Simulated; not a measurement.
**ScS (Fm-3m): converging λ and the resistivity**

Aim: find which meshes, smearing and cutoff the coupling and resistivity of ScS (Fm-3m) need.

Program: an electronic-structure code. Level of theory: DFT PBEsol, scalar-relativistic, plane waves, PAW. Results are calculated unless marked as measured.

## Step 1: Set-up

It takes space group Fm-3m (No. 225, cubic). The conventional cell has a = 5.166 Å, b = 5.166 Å, c = 5.166 Å, α = 90.00°, β = 90.00°, γ = 90.00°. Nearest to Sc lie 6 S at 2.58 Å. S has 6 Sc at 2.58 Å nearest. Farther neighbours and most contacts between anions are not listed.

## Step 2: Relaxing cell and atoms

The structure is brought to rest under this functional.

input.yaml reads:

```yaml
crystal:
  lattice:
    - [0.0, 2.583, 2.583]
    - [2.583, 0.0, 2.583]
    - [2.583, 2.583, 0.0]
  atoms:
    - { symbol: Sc, position: [0.5, 0.5, 0.5] }
    - { symbol: S, position: [0.0, 0.0, 0.0] }
kpoints:
  mp_grid: { grid: [10, 10, 10] }
hamiltonian:
  xc: pbesol
scf:
  occupations: { method: gaussian, width: 0.1 }
output:
  forces: true
  stress: true
  eigenvalues: true
relax:
  adjacent_minimum: "off"
  f_tol: 0.005
  max_steps: 80
  cell: { stress_tol: 0.05 }
```

Run with:

```
> dft run input.yaml --threads 4 --pin off --max-ram 10240MiB --backend cpu --events-out ev --progress --plain --runs-dir out
```

Numbers of over 12 decimals in the logs are rounded to 6 here.

The log of the run:

```text
[the first part of the log is left out]
  E_xc         = -202.639694
  E_vxc        = -220.192296  (∫ρ·V_xc dr)
  E_paw        = -1516.501601  (= ΣΔE_a)
  E_vpaw       = -121.349553  (= ΣTr[D̂ρ^β])
  E_aug_tail   = 0.000013  (compensation charges beyond the density's cutoff)
  E_ewald      = -1208.281542
  E_core_change = 0.190974  (= ΣΔE_core)
  E_smearing   = -0.004228  (= −TS)
  E_closure    = -0.000000  (closes the sum)
  Σ components = -3000.281319   (vs F -3000.281319, Δ=0.00e0)
--- Forces (eV/Å), atoms counted from 1 ---
  atom   1  Sc    -0.00000000     0.00000000     0.00000000
  atom   2  S      0.00000000    -0.00000000     0.00000000
  max |Σ_I F_I| component: 1.82e-28 eV/Å
--- Stress (GPa, compression-positive) ---
       -0.001881      -0.000000      -0.000000
       -0.000000      -0.001881      -0.000000
       -0.000000      -0.000000      -0.001881
  P = ⅓ Tr σ = -0.0019 GPa (-0.019 kbar)
--- Band table (eV; the first three rows and the last of 47) ---
  k-point 0: bands = ["-37.4895", "-16.1956", "-16.1956", "-16.1956", "-3.0921", "9.5842", "9.5842", "9.5842", "12.1765", "12.1765", "12.1765", "12.7033", "12.7033", "15.2111", "21.0921", "22.9352", "22.9352"]
  k-point 1: bands = ["-37.4877", "-16.2168", "-16.1975", "-16.1975", "-2.9750", "8.8784", "9.2250", "9.2250", "12.3605", "12.3605", "12.3856", "13.1854", "13.1854", "15.7579", "20.9818", "22.7297", "22.7297"]
  k-point 2: bands = ["-37.4829", "-16.2716", "-16.2023", "-16.2023", "-2.6500", "7.5339", "8.5660", "8.5660", "12.6874", "12.7925", "12.7925", "14.2888", "14.2888", "16.8284", "20.4492", "21.9231", "21.9231"]
  k-point 46: bands = ["-37.4642", "-16.3299", "-16.2982", "-16.2712", "-1.7175", "6.4797", "7.0084", "7.1738", "12.5841", "13.9792", "14.4205", "14.9204", "15.0224", "18.7712", "20.2937", "20.3282", "21.7541"]
--- Relaxed structure (3 steps of the walk, 3 accepted, 1 SCFs on fresh bases) ---
  F+E_penalty+E_count = -3000.28131918 eV   max|allowed force component| = 9.414e-29 eV/Å   (the final SCF, on the basis selected at the relaxed cell)
  cell:  # Å, volume = 34.0755 Å³
    - [0, 2.573182, 2.573182]
    - [2.573182, 0, 2.573182]
    - [2.573182, 2.573182, 0]
  atoms:
    - { symbol: Sc, position: [0.500000, 0.500000, 0.500000] }
    - { symbol: S, position: [0, 0, 0] }
```

Elapsed: 1.8 s, on 4 threads of Arm Neoverse V2, shared host; peak memory 0.32 GiB; 5.6 s of CPU time.

This run has no spin polarisation although its electron count is odd.

Relaxation path:

```tsv
step	energy less that of the first step (eV)	largest force component (eV/Å)	pressure (GPa)	volume (Å³)
1	0.0000	0.0000	-1.23	34.47
2	-0.0015	0.0000	0.12	34.04
3	-0.0016	0.0000	0.00	34.08
4	-0.0015	0.0000	0.00	34.08
```

The log counts 1 steps on a newly chosen plane-wave basis, not all of them marked here; energy and pressure can jump at such steps.

```tsv
conventional cell, symmetrised	before	after	change
a (Å)	5.166	5.146	-0.4 %
b (Å)	5.166	5.146	-0.4 %
c (Å)	5.166	5.146	-0.4 %
volume (Å³/atom)	17.23	17.04	-1.1 %
```

Final coordinates:

```xyz
2
Lattice="0.0000 2.5732 2.5732 2.5732 0.0000 2.5732 2.5732 2.5732 0.0000" Properties=species:S:1:pos:R:3 pbc="T T T"
Sc    2.5732    2.5732    2.5732
S     0.0000    0.0000    0.0000
```

This step gave:

```
pressure          : -0.001881 GPa
volume per atom   : 17.04 Å³
metallic on mesh  : yes
gap on the k-mesh : 0 eV
```

The largest force is now zero by symmetry and the largest stress component 0.0019 GPa, small enough for phonons.

## Step 3: Resistivity: k mesh 10×10×10

The k mesh carries the ground state and the response; it alone departs from the middle rung (q 2×2×2, k 8×8×8, scattering 12×12×12, Methfessel–Paxton 0.2 eV or Gaussian 0.15 eV for a magnet, default cutoff).

input.yaml reads:

```yaml
crystal:
  lattice:
    - [0.0, 2.5731822063, 2.5731822063]
    - [2.5731822063, 0.0, 2.5731822063]
    - [2.5731822063, 2.5731822063, 0.0]
  atoms:
    - { symbol: Sc, position: [0.5, 0.5, 0.5] }
    - { symbol: S, position: [0.0, 0.0, 0.0] }
kpoints:
  mp_grid: { grid: [10, 10, 10] }
hamiltonian:
  xc: pbesol
scf:
  occupations: { method: methfessel_paxton, width: 0.2 }
output:
  eigenvalues: true
phonons:
  method: dfpt
  qmesh: [2, 2, 2]
  temperatures: { t_max: 1000, t_step: 50 }
  qpath:
    path:
      - [[0.0, 0.0, 0.0], [0.5, 0.0, 0.5], [0.625, 0.25, 0.625]]
      - [[0.375, 0.375, 0.75], [0.0, 0.0, 0.0], [0.5, 0.5, 0.5], [0.5, 0.25, 0.75], [0.5, 0.0, 0.5]]
    npoints: 10
  electrical_resistivity:
    mesh: [12, 12, 12]
    temperatures: [20.0, 50.0, 80.0, 100.0, 150.0, 200.0, 273.0, 300.0, 400.0, 500.0, 600.0, 800.0]
  superconductivity: { mesh: [12, 12, 12], eliashberg_equations: false }
```

The log of the run:

```text
[...]
Crystal: 2 atoms, lattice volume = 34.075 Å³
Basis set: ecut = 420 eV, 645 PW (Γ), exchange–correlation on 50×50×50 points (8 copies of the dense FFT grid, shifted against one another)
Bands: 13, of which v1, the nominal top of the filled ones, is band 9 counted from 1 (8 counted from 0)
Symmetry: 48 space group operations
k-points: 47 of 1000
[...]
SCF iter   1: F=—  HF=-3000.281753 eV  |F-HF|=—  |Δ(HF+E_count)|=         —  Δρ=4.31e-3  dr2=8.57e-3  ethr=1.77e-3  ⟨swp⟩=5.9  Hψ=7112  notcnv=0
automatic band count: the SCF goes on with 17 bands, as 13 were too few: the levels above may hold too much charge
[...]
SCF iter   2: F=—  HF=-3000.279633 eV  |F-HF|=—  |Δ(HF+E_count)|=   2.12e-3  S|Δr|=    0.00e0  Δρ=3.16e-3  dr2=5.22e-3  ethr=5.04e-5  ⟨swp⟩=1.0  Hψ=1175  notcnv=0
[...]
SCF iter   8: F=-3000.278135 eV  HF=-3000.278135 eV  |F-HF|=0.00e0  |Δ(HF+E_count)|=  3.18e-12  S|Δr|=    0.00e0  Δρ=4.61e-8  dr2=7.11e-13  ethr=1.00e-12  ⟨swp⟩=8.0  Hψ=3409  notcnv=0
SCF 1 converged in 8 iterations: F = -3000.278135 eV  dr2 = 7.11e-13
[...]
phonons: the bands overlap, so this run is a metal and interpolates without the dipole-dipole term. If the crystal is really an insulator or semiconductor, its LO-TO splitting is missing
NSCF: frozen V_eff on 47 k-points
[...]
DFPT response loops at q = (0, 0, 0) (fractional): preconditioner auto → Kerker (q_TF=auto, 2.430 Å⁻¹) (partly filled bands, converged f_vac=0.000); β = 1.00, the filter's whole step (`scf.mixing.beta` (0.50) is not read by the response loops under this deck's `scf.mixing.preconditioner`; to damp them name `kerker` or `kerker_dos`, under which they read `scf.mixing.beta`, and type it under 1.00, their step now; both keys bind the ground state too); Broyden in place of MSR1
[...]
Bands: 17, of which v1, the nominal top of the filled ones, is band 9 counted from 1 (8 counted from 0)
SCF iter   1: F=—  HF=-3000.281753 eV  |F-HF|=—  |Δ(HF+E_count)|=         —  Δρ=4.31e-3  dr2=8.57e-3  ethr=1.77e-3  ⟨swp⟩=5.9  Hψ=4027  notcnv=0
[...]
SCF iter   8: F=-3000.278135 eV  HF=-3000.278135 eV  |F-HF|=9.09e-13  |Δ(HF+E_count)|=  1.82e-12  S|Δr|=    0.00e0  Δρ=4.58e-8  dr2=7.00e-13  ethr=1.00e-12  ⟨swp⟩=2.6  Hψ=1444  notcnv=0
SCF 2 converged in 8 iterations: F = -3000.278135 eV  dr2 = 7.00e-13
[...]
SCF converged after 8 iterations
Stability not checked: this state was not tested for a lower state beside it, because cold or Methfessel-Paxton smearing, or corrected tetrahedra, fill the levels in a way that the test cannot read (fill_not_monotonic; see scf.lower_state_search)
Free energy (F): -3000.278135 eV
[...]
Internal energy: -3000.280257 eV  (E = F + TS)
E sigma→0 (E₀):  -3000.278665 eV
Entropy (-TS):   0.002123 eV (1.061 meV/atom)
Fermi energy:    12.572987 eV
[...]
--- Band table (eV; the first three rows and the last of 47) ---
  k-point 0: bands = [... 5 lower, 9.5846, 9.5846, 9.5846, 12.1754, 12.1754, 12.1754, 12.7020, 12.7020, ... 4 higher]
  k-point 1: bands = [... 5 lower, 8.8787, 9.2252, 9.2252, 12.3594, 12.3594, 12.3846, 13.1843, 13.1843, ... 4 higher]
  k-point 2: bands = [... 5 lower, 7.5340, 8.5661, 8.5661, 12.6866, 12.7913, 12.7913, 14.2877, 14.2877, ... 4 higher]
  k-point 46: bands = [... 5 lower, 6.4799, 7.0085, 7.1739, 12.5832, 13.9779, 14.4192, 14.9185, 15.0208, ... 4 higher]
--- Phonons (Γ-DFPT): 2 representative perturbations + reference (Σ response iterations 8) ---
  ASR residual: 3.579e-5 → 0.000e0 eV/Å²; symmetrization residual: 1.110e-7 eV/Å²
  ASR residual per site (eV/Å²): 3.58e-5 2.49e-5
  Γ frequencies (cm⁻¹): 0.00 0.00 0.00 322.77 322.77 322.77
--- Phonons (arbitrary-q DFPT): 3 irreducible q on the 2×2×2 mesh ---
  q = [0.0000, 0.0000, 0.0000] (star 1, of the zone-centre solve; hermiticity 3.10e-8, symmetrization 1.74e-13): 0.00 0.00 0.00 322.77 322.77 322.77
  q = [0.0000, 0.0000, -0.5000] (star 4, 2 solved perturbations on 282 of 1000 k-point pairs; hermiticity 1.34e-13, symmetrization 3.97e-13): 76.24 188.25 188.25 283.37 283.37 319.10
  q = [0.0000, -0.5000, -0.5000] (star 3, 4 solved perturbations in 546 linear systems a pass and spin channel, the states on 171 of 1000 k-point pairs; hermiticity 1.59e-8, symmetrization 1.01e-13): 115.12 115.12 128.44 324.98 324.98 338.47
  sum rule: each row above includes the acoustic sum rule's correction from the zone centre's row sums; it moved no ω² by more than (0.47 cm⁻¹)²
  mesh force constants: q→R imaginary residual 3.94e-17; ASR residual 3.579e-5 → 0.000e0 eV/Å²; symmetrization residual 1.066e-14 eV/Å²
  interpolated dispersion: 62 rows × 6 modes
  density of states and harmonic sums: on the 22×22×22 q-mesh, interpolated from the force constants of a 2×2×2 supercell (no non-analytic term)
  largest difference from the sums on the solved wave vectors: F 6.98e-2 eV, S 1.02e-4 and C_V 3.23e-5 eV/K
  zero-point energy: 0.082072 eV/cell   skipped modes (ω ≤ 0): 3   left out of the sums: 4.70e-5 of the cell's modes: C_V's classical limit lies that fraction below 3 k_B per atom; for a crystal, a wire or a layer, F and S can be off by more, and a phonons.interpolated_qmesh denser along its periods is the remedy for the sampling
--- Electrical resistivity: potentials and phonons of a 2×2×2 supercell ---
  scattering by harmonic phonons alone, with no dipole-dipole term; scattering by other electrons, impurities, surfaces and spin disorder is left out, and so is spin–orbit coupling
  the resistivity is that of a variational response, whose dependence on the energy is improved iteratively
  at the Fermi level of each mesh (of a tensor a third of its trace):
           mesh   spin    states/(eV spin)  plasma energy (eV)         λ      λ_tr    ħω_log (meV)
       12×12×12                     0.5079              6.5148    0.9516    1.3248          14.782
          6×6×6                     0.5321              5.9168    0.9282    1.2554          14.649
          3×3×3                     0.3714              5.3845    0.6045    0.7484          15.539
  resistivity on the deck's mesh, µΩ·cm:
     T (K)       trace/3  mesh converged            xx            yy            zz    lowest order   relaxation time
     20.00     4.5568e-2              no     4.5568e-2     4.5568e-2     4.5568e-2       1.1930e-1         5.2627e-2
     50.00      1.9976e0              no      1.9976e0      1.9976e0      1.9976e0        2.6740e0          1.7164e0
     80.00      5.8299e0              no      5.8299e0      5.8299e0      5.8299e0        6.6360e0          4.6579e0
    100.00      8.5938e0              no      8.5938e0      8.5938e0      8.5938e0        9.4169e0          6.7836e0
    150.00      1.5446e1              no      1.5446e1      1.5446e1      1.5446e1        1.6345e1          1.2137e1
    200.00      2.2066e1              no      2.2066e1      2.2066e1      2.2066e1        2.3114e1          1.7367e1
    273.00      3.1425e1              no      3.1425e1      3.1425e1      3.1425e1        3.2772e1          2.4784e1
    300.00      3.4827e1              no      3.4827e1      3.4827e1      3.4827e1        3.6298e1          2.7483e1
    400.00      4.7266e1              no      4.7266e1      4.7266e1      4.7266e1        4.9239e1          3.7355e1
    500.00      5.9545e1              no      5.9545e1      5.9545e1      5.9545e1        6.2072e1          4.7107e1
    600.00      7.1719e1              no      7.1719e1      7.1719e1      7.1719e1        7.4851e1          5.6785e1
    800.00      9.5801e1              no      9.5801e1      9.5801e1      9.5801e1        1.0032e2          7.5956e1
  mean free path at 20 K (of a tensor a third of its trace): 2656 nm by what each carries, 1985 by the Fermi surface alone
  Hall coefficient in a weak field at 20 K (a third of the trace): -2.063e-10 m³/C (as a tensor it moves by 0.0 % between the two finest meshes); by each state's relaxation time: -2.034e-10 m³/C; by a constant relaxation time: -1.662e-10 m³/C
[...]
the resistivity times a path that all electrons share, by the Fermi surface of the deck's mesh alone (a third of the trace): 9.045e-16 Ω·m²
  not converged in the mesh (λ; λ_tr; the resistivity at 20 K by 19.35 %; the resistivity at 50 K by 8.76 %; the resistivity at 80 K by 8.05 %; the resistivity at 100 K by 8.95 %; the resistivity at 150 K by 10.67 %; the resistivity at 200 K by 11.38 %; the resistivity at 273 K by 11.70 %; the resistivity at 300 K by 11.73 %; the resistivity at 400 K by 11.69 %; the resistivity at 500 K by 11.55 %; the resistivity at [...]
  vibrations of 8 cells: unjudged by the run; compare a larger repeat
  the changes of the potential over all sites missed a rigid shift's by 0.00 % (the site terms' by 0.04 %)
  between the force constants' wavevectors the phonons are obtained by Fourier interpolation alone: along a vector of fewer than three repeats the shortest translation of the supercell is 7.278 Å, and under 7.500 Å the phonon self-energy is left out by default: enlarge phonons.supercell (under dfpt, phonons.qmesh)
--- Superconductivity: potentials and phonons of a 2×2×2 supercell ---
  pairing by harmonic phonons, in the closed forms alone; spin fluctuations are left out, and so is spin–orbit coupling
           mesh         λ    ħω_log (meV)  μ* declared at (meV)
       12×12×12    0.9516          14.782               18.983
          6×6×6    0.9282          14.649               18.906
          3×3×3    0.6045          15.539               18.552
  λ by the species' shares of the modes' patterns: Sc 0.7361, S 0.2155
  transition temperature on the deck's mesh (K), isotropic and anisotropic, restricted to the Fermi surface (FSR) and over the full bandwidth (FBW), and the last with the density of states resolved in a narrower window:
        μ*   McMillan   Allen–Dynes      iso. FSR      iso. FBW    aniso. FSR    aniso. FBW  narrow window
      0.08     12.189        13.061             -             -             -             -              -
      0.10     11.042        11.756             -             -             -             -              -
      0.12      9.921        10.505             -             -             -             -              -
      0.13      9.372         9.899             -             -             -             -              -
      0.14      8.831         9.307             -             -             -             -              -
      0.16      7.778         8.163             -             -             -             -              -
      0.20      5.807         6.054             -             -             -             -              -
  not judged without the Eliashberg equations: between neighbouring meshes, the two finest first, λ moves by 2.45 % and 34.88 %
  vibrations of 8 cells: unjudged by the run; compare a larger repeat
[...]
```

Wall time 31 s (4 threads); peak memory 0.69 GiB; 1.9 min of CPU time.

This step gave:

```yaml
zero_point_energy: 0.08207 eV/cell
share_of_imaginary_modes_in_the_plain_interpolation_between_solved_wavevectors: 0
highest_frequency_solved_or_plainly_interpolated: 338.5 cm⁻¹
debye_temperature_second_moment: 447 K
resistivity_at_300_k: 34.83 μΩ cm
coupling_constant_lambda: 0.9516
density_of_states_at_the_fermi_level: 0.5079 states/eV a spin and cell
log_mean_phonon_energy_omega_log: 14.78 meV
transport_coupling_constant_lambda_tr: 1.325, 1.325, 1.325 (xx, yy, zz)
drude_plasma_energy: 6.515, 6.515, 6.515 eV (xx, yy, zz)
resistivity_times_mean_free_path: 9.045, 9.045, 9.045 × 10⁻¹⁶ Ω m² (xx, yy, zz)
second_moment_phonon_energy_omega: 18.98 meV
coupling_lambda_by_branch: 0.483, 0.216, 0.145, 0.0396, 0.0366, 0.0311 (branches by rank of frequency)
```

Solved on the 2×2×2 mesh alone; all other wavevectors are interpolated. Phonon branches along the path, in cm⁻¹:

```tsv
point	branch 1	branch 2	branch 3	branch 4	branch 5	branch 6
Γ	0	0	0	323	323	323
halfway	66	66	190	282	325	325
X	115	115	128	325	325	338
halfway	123	124	128	321	321	338
U	110	138	158	308	313	337
jump to K	110	138	158	308	313	337
halfway	55	136	177	287	301	327
Γ	0	0	0	323	323	323
halfway	86	126	126	306	306	314
L	76	188	188	283	283	319
halfway	97	150	189	285	311	326
W	109	109	198	279	334	334
halfway	112	120	154	307	328	338
X	115	115	128	325	325	338
```

The phonon branches as a text plot (rows in cm⁻¹):

```
    331 |      *******************                    ***********
    317 |******       *****       **********************      ***
    303 |   *    *        **********        **       *       *
    289 |    ****           *   *             **********    *
    275 |                    ***                        ****
    261 |
    247 |
    233 |
    219 |
    205 |                    **                           *
    190 |      **           *  *                ********** *
    176 |    **            *    *              *   **       *
    162 |        *        *                   *      *       *
    148 |         **     * ***** *           *        *       *
    134 |   *       *******     *                      *        *
    120 |            *****       ***        *           *   *****
    106 |         ***     **               *           ********
     92 |  *     *          *     **        ***     ***
     78 |       *            **     *     **   *****
     63 |      *               *    *     *
     49 | *  **                 **       *
     35 |   *                     ** *
     21 |  *                        *   *
      7 |**                          ***
         Γ           X  U|K            Γ         L        W     X
```

The Eliashberg function α²F has structure finer than the step of the table below, so its rows give means over 1 meV, whole bins alone (the curve runs from 0.164 to 41.8 meV). Peaks (meV: height): α²F 10.3: 1.25, 18.2: 0.599, 23.1: 0.633, 35.2: 0.375, 40.2: 0.571; α²F tr 10.3: 1.98, 18.2: 0.939, 23.1: 0.870, 35.2: 0.413, 40.2: 0.559.

The Eliashberg function α²F by phonon energy; means over each step:

```tsv
phonon energy (meV)	α²F	α²F tr
1	1.9e-5	0
2	2.0e-4	2.1e-5
3	0.00188	3.2e-4
4	0.00750	0.00159
5	0.0144	0.00447
6	0.0315	0.0136
7	0.0499	0.0277
8	0.0844	0.0602
9	0.144	0.142
10	0.712	1.09
11	0.826	1.37
12	0.479	0.813
13	0.286	0.414
14	0.154	0.162
15	0.160	0.183
16	0.252	0.357
17	0.372	0.577
18	0.516	0.810
19	0.252	0.406
20	0.169	0.276
21	0.189	0.301
22	0.287	0.429
23	0.538	0.745
24	0.331	0.431
25	0.0306	0.0372
26	0	0
27	0	0
28	0	0
29	0	0
30	0	0
31	0	0
32	0	0
33	0	0
34	0.00600	0.00674
35	0.217	0.237
36	0.246	0.240
37	0.207	0.195
38	0.291	0.274
39	0.293	0.260
40	0.505	0.491
41	0.257	0.274
```

Resistivity, by row:

```tsv
T (K)	ρ_xx (μΩ cm)	ρ_yy	ρ_zz	ρ by Ziman's lowest order, mean	ρ by relaxation times, mean	within 2 % of the coarser mesh
20	0.04557	0.04557	0.04557	0.1193	0.05263	no
50	1.998	1.998	1.998	2.674	1.716	no
80	5.83	5.83	5.83	6.636	4.658	no
100	8.594	8.594	8.594	9.417	6.784	no
150	15.45	15.45	15.45	16.34	12.14	no
200	22.07	22.07	22.07	23.11	17.37	no
273	31.43	31.43	31.43	32.77	24.78	no
300	34.83	34.83	34.83	36.3	27.48	no
400	47.27	47.27	47.27	49.24	37.35	no
500	59.55	59.55	59.55	62.07	47.11	no
600	71.72	71.72	71.72	74.85	56.78	no
800	95.8	95.8	95.8	100.3	75.96	no
```

(Part 1 of 5 ends here.)

[Logs are printed without paths, hosts, clocks, repeated set-up lines and the standing remarks that a program may print on its own settings, such as how far it seeks lower states.]

[Hosts, paths, dates, database ids (printed as entryN), source tags and the programs' standing remarks are cut or masked in the printed files.]
